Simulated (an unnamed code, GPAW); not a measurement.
# Energy-loss spectra of ZrF (model structure) at finite momentum

What would EELS show for ZrF (model structure) at finite q? The cell was made here by substitution or stacking, whether or not such a phase is known. The cell is first relaxed with the unnamed code.

Program: GPAW 26.7.0. Level of theory: DFT, RPBE, plane-wave PAW (GPAW data sets), scalar-relativistic, RPA, finite momentum transfer. Results are calculated unless marked as measured.

Most raw output is cut from this account.

### 1. The structure

The cell holds 4 atoms: 2 Zr and 2 F. Its edges and angles: a = 2.911 Å, b = 2.911 Å, c = 35.563 Å, α = 90.0°, β = 90.0°, γ = 60.0°. All Cl replaced by F in a single layer of ZrCl. Vacuum lies along c. The height across the vacuum is the one that the program set for its solve, not the one typed.

### 2. Relaxation

The structure was built or cut out here, so it is relaxed before any spectrum is computed.

This step: DFT, RPBE, plane-wave PAW, default files, scalar-relativistic, relaxation (unnamed code).

input.yaml

```yaml
crystal:
  lattice:
    - [2.9114259908, -2.9e-09, 0.0]
    - [1.4557129979, 2.5213688678, 0.0]
    - [0.0, 0.0, 22.888944]
  atoms:
    - { symbol: Zr, position: [0.3333333333, 0.3333333333, 0.53885009] }
    - { symbol: Zr, position: [0.6666666667, 0.6666666667, 0.46114991] }
    - { symbol: F, position: [0.0, 0.0, 0.37151623] }
    - { symbol: F, position: [0.0, 0.0, 0.62848377] }
  periodic: [true, true, false]
kpoints:
  mp_grid: { grid: [9, 9, 1] }
scf:
  occupations: { method: fermi_dirac, width: 0.05 }
hamiltonian:
  xc: rpbe
output:
  forces: true
  stress: true
relax:
  f_tol: 0.02
  max_steps: 50
  cell: {}
```

The run is started by

```bash
> dft run input.yaml --threads 1 --pin off --max-ram 4096MiB --backend cpu --events-out ev --progress --plain --runs-dir out
```

Run time: 81 s. Hardware: 1 thread of Arm Neoverse V1, shared host; peak memory 0.51 GiB.

With the open boundary the program solves in a cell lengthened to 35.6 Å along the normal; volumes below are of that cell.

Step by step:

| step | energy less that of the first step (eV) | largest force component (eV/Å) | volume (Å³) |
| --- | --- | --- | --- |
| 1 | 0.0000 | 15.2612 | 261.06 |
| 2 | -5.1176 | 7.0780 | 264.42 |
| 3 | -7.2163 | 1.3426 | 275.23 |
| 4 | -7.8725 | 0.1065 | 298.16 |
| 5 | -8.0635 | 0.1176 | 320.17 |
| 6 | -8.0682 | 0.1385 | 323.04 |
| 7 | -8.0711 | 0.0291 | 324.31 |
| 8 | -8.0710 | 0.0007 | 324.57 |
| 9* | -8.2343 | 0.0112 | 324.57 |
| 10 | -8.2623 | 0.1878 | 335.74 |
| 11 | -8.2637 | 0.0328 | 337.47 |
| 12 | -8.2637 | 0.0044 | 337.43 |
| 13* | -8.2708 | 0.0029 | 337.43 |
| 14 | -8.2707 | 0.0006 | 337.72 |
| 15* | -8.2708 | 0.0006 | 337.72 |

Relaxation steps marked * repeat the geometry before them on a plane-wave basis chosen anew for their cell, so energy and pressure can jump there.

Forces are held to the 12 operations that the run works with; a distortion that breaks them can't arise in this run.

| cell as run | before | after | change |
| --- | --- | --- | --- |
| a (Å) | 2.911 | 3.311 | +13.7 % |
| b (Å) | 2.911 | 3.311 | +13.7 % |

The atoms that moved most (Å, along periodic axes as changes of fractional coordinates times the final cell, across vacuum about the mean position):

| atom | dx | dy | dz | length |
| --- | --- | --- | --- | --- |
| F3 | 0.000 | 0.000 | 0.440 | 0.440 |
| F4 | 0.000 | 0.000 | -0.440 | 0.440 |
| Zr2 | 0.000 | 0.000 | -0.304 | 0.304 |
| Zr1 | 0.000 | 0.000 | 0.304 | 0.304 |

Final coordinates:

```
Zr F
1.0
     3.31140    0.00000    0.00000
     1.65570    2.86776    0.00000
     0.00000    0.00000   35.56343
Zr F
2 2
Cartesian
  1.6557 0.9559 12.6372
  3.3114 1.9118 10.2517
  0.0000 0.0000 8.9434
  0.0000 0.0000 13.9455
```

The relaxation ends with a largest force component of 6.0e-4 eV/Å.

### 3. Ground state

First the ground state: is it a metal or has it a gap?

This step: DFT, RPBE, plane-wave PAW (GPAW data sets), scalar-relativistic, ground state (GPAW 26.7.0).

The cell differs from the one that the last finished run ended in (c 35.563 → 22.889 Å).

gs.py

```python
from ase import Atoms
from ase.dft.bandgap import bandgap
from gpaw import GPAW, PW, FermiDirac

atoms = Atoms(['Zr', 'Zr', 'F', 'F'],
              cell=[[3.311399390343, -0.000000003295, 0.000000000000],
                    [1.655699698025, 2.867755992465, 0.000000000000],
                    [0.000000000000, 0.000000000000, 22.888944000000]],
              scaled_positions=[[0.333333333333, 0.333333333333, 0.552110918500],
                                [0.666666666667, 0.666666666667, 0.447889081500],
                                [0.000000000000, 1.000000000000, 0.390731353800],
                                [1.000000000000, 0.000000000000, 0.609268646200]],
              pbc=[True, True, False])
atoms.calc = GPAW(mode=PW(450), xc='RPBE', kpts={'size': (8, 8, 1), 'gamma': True},
                  occupations=FermiDirac(0.05), maxiter=150, txt='gs.txt')
print('energy (eV)', atoms.get_potential_energy())
print('Fermi level (eV)', atoms.calc.get_fermi_level())
print('valence electrons', atoms.calc.get_number_of_electrons())
print('gap (eV)', bandgap(atoms.calc, output=None)[0])
print('direct gap (eV)', bandgap(atoms.calc, direct=True, output=None)[0])
atoms.calc.write('gs.gpw')
```

The run is started by

```bash
> OMP_NUM_THREADS=1 python gs.py
```

This step gave:

- energy: -25.44 eV
- Fermi energy: 0.2597 eV
- electrons: 38

There are states at the Fermi level within the smearing, so the occupations stay smeared.

### 4. Bands for the response

At the fixed density, many empty bands are solved on the mesh of the response, since the spectrum sums over them.

This step: DFT, RPBE, plane-wave PAW (GPAW data sets), scalar-relativistic, bands at fixed density (GPAW 26.7.0).

nscf.py

```python
from ase.dft.bandgap import bandgap
from gpaw import GPAW, FermiDirac

calc = GPAW('gs.gpw').fixed_density(kpts={'size': (30, 30, 1), 'gamma': True}, nbands=66, convergence={'bands': 60},
                                    occupations=FermiDirac(0.05), txt='nscf.txt')
print('gap (eV)', bandgap(calc, output=None)[0])
print('direct gap (eV)', bandgap(calc, direct=True, output=None)[0])
print('top band over the Fermi level (eV)', min(calc.get_eigenvalues(kpt=k)[59] for k in range(len(calc.get_ibz_k_points()))) - calc.get_fermi_level())
calc.write('full.gpw', mode='all')
```

The run is started by

```bash
> OMP_NUM_THREADS=1 python nscf.py
```

### 5. Loss at finite momentum

The inverse dielectric function at finite momentum is what electrons and inelastic X-rays measure.

This step: DFT, RPBE, plane-wave PAW (GPAW data sets), scalar-relativistic, RPA, finite momentum transfer (GPAW 26.7.0).

eels.py

```python
import numpy as np
from gpaw.response.df import DielectricFunction

df = DielectricFunction('full.gpw', frequencies={'type': 'nonlinear', 'domega0': 0.03, 'omega2': 8},
                        ecut=30,
                        eta=0.1,
                        nbands=60,
                        truncation='2D',
                        txt='df.txt')
for i, q_c in enumerate([[0.0666666667, 0.0000000000, 0.0000000000], [0.1000000000, 0.0000000000, 0.0000000000], [0.2000000000, 0.0000000000, 0.0000000000], [0.3333333333, 0.0000000000, 0.0000000000], [0.5000000000, 0.0000000000, 0.0000000000]]):
    df.get_eels_spectrum(xc='RPA', q_c=np.array(q_c), filename=f'eels_{i}.csv')
```

The run is started by

```bash
> OMP_NUM_THREADS=1 python eels.py
```

This step gave:

```
centre of weight of the strongest loss peak in the window : 11.98 eV
```

The loss function −Im 1/ε(q,E) has structure finer than the step of the table below, so its rows give means over 0.5 eV, whole bins alone (the curve runs from 0 to 16.5 eV). Peaks (eV: height): q = 0.15 Å⁻¹ 6.28: 0.865, 7.15: 0.764, 12.02: 1.06; q = 0.22 Å⁻¹ 7.27: 0.567, 12.10: 0.824; q = 0.44 Å⁻¹ 7.21: 0.329, 12.50: 0.467; q = 0.73 Å⁻¹ 7.15: 0.171, 8.58: 0.170, 13.95: 0.312.

The momentum lies along (0.87, -0.50, 0.00); shown as far as the bands summed reach, 17 eV; for a sheet the height is as the program scales it. The loss function −Im 1/ε(q,E) by energy loss; means over each step:

| energy loss (eV) | q = 0.15 Å⁻¹ | q = 0.22 Å⁻¹ | q = 0.44 Å⁻¹ | q = 0.73 Å⁻¹ |
| --- | --- | --- | --- | --- |
| 0.5 | 0.0663 | 0.0307 | 0.00709 | 0.00167 |
| 1.0 | 0.0902 | 0.0490 | 0.0124 | 0.00392 |
| 1.5 | 0.107 | 0.0598 | 0.0193 | 0.00616 |
| 2.0 | 0.116 | 0.0693 | 0.0284 | 0.0127 |
| 2.5 | 0.102 | 0.0631 | 0.0302 | 0.0169 |
| 3.0 | 0.0974 | 0.0605 | 0.0327 | 0.0233 |
| 3.5 | 0.181 | 0.104 | 0.0523 | 0.0396 |
| 4.0 | 0.359 | 0.202 | 0.0897 | 0.0579 |
| 4.5 | 0.448 | 0.257 | 0.104 | 0.0620 |
| 5.0 | 0.388 | 0.244 | 0.114 | 0.0674 |
| 5.5 | 0.425 | 0.258 | 0.121 | 0.0686 |
| 6.0 | 0.641 | 0.375 | 0.168 | 0.0886 |
| 6.5 | 0.697 | 0.462 | 0.192 | 0.117 |
| 7.0 | 0.714 | 0.517 | 0.286 | 0.164 |
| 7.5 | 0.552 | 0.427 | 0.239 | 0.133 |
| 8.0 | 0.510 | 0.389 | 0.209 | 0.117 |
| 8.5 | 0.442 | 0.355 | 0.213 | 0.147 |
| 9.0 | 0.426 | 0.331 | 0.199 | 0.139 |
| 9.5 | 0.373 | 0.288 | 0.176 | 0.120 |
| 10.0 | 0.440 | 0.318 | 0.183 | 0.123 |
| 10.5 | 0.594 | 0.413 | 0.223 | 0.149 |
| 11.0 | 0.699 | 0.503 | 0.271 | 0.174 |
| 11.5 | 0.790 | 0.565 | 0.286 | 0.186 |
| 12.0 | 0.997 | 0.770 | 0.396 | 0.238 |
| 12.5 | 0.855 | 0.764 | 0.455 | 0.273 |
| 13.0 | 0.687 | 0.692 | 0.448 | 0.280 |
| 13.5 | 0.565 | 0.585 | 0.438 | 0.286 |
| 14.0 | 0.509 | 0.557 | 0.440 | 0.304 |
| 14.5 | 0.387 | 0.436 | 0.394 | 0.272 |
| 15.0 | 0.331 | 0.358 | 0.323 | 0.238 |
| 15.5 | 0.311 | 0.338 | 0.310 | 0.224 |
| 16.0 | 0.331 | 0.349 | 0.317 | 0.235 |

### 6. What came out

```yaml
centre_of_weight_of_the_strongest_loss_peak_in_the_window: 12.0 eV
```

In words: At q = 0.15 Å⁻¹ the loss function has distinct maxima near 6.3 eV, 7.1 eV, 8.0 eV and 12.0 eV. Heights and fine structure depend on the k-mesh and the broadening typed. The run has no spin polarisation; a magnetic or correlated state could open a gap and remove the low-energy features. The window ends at 17 eV, and stronger loss can lie above it. 

[Machine, clock and banner lines and Python warnings are left out of the logs.]

[Logs are printed without paths, hosts, clocks, repeated set-up lines and the standing remarks that a program may print on its own settings, such as how far it seeks lower states.]

[Hosts, paths, dates, database ids (printed as entryN), source tags and the programs' standing remarks are cut or masked in the printed files.]
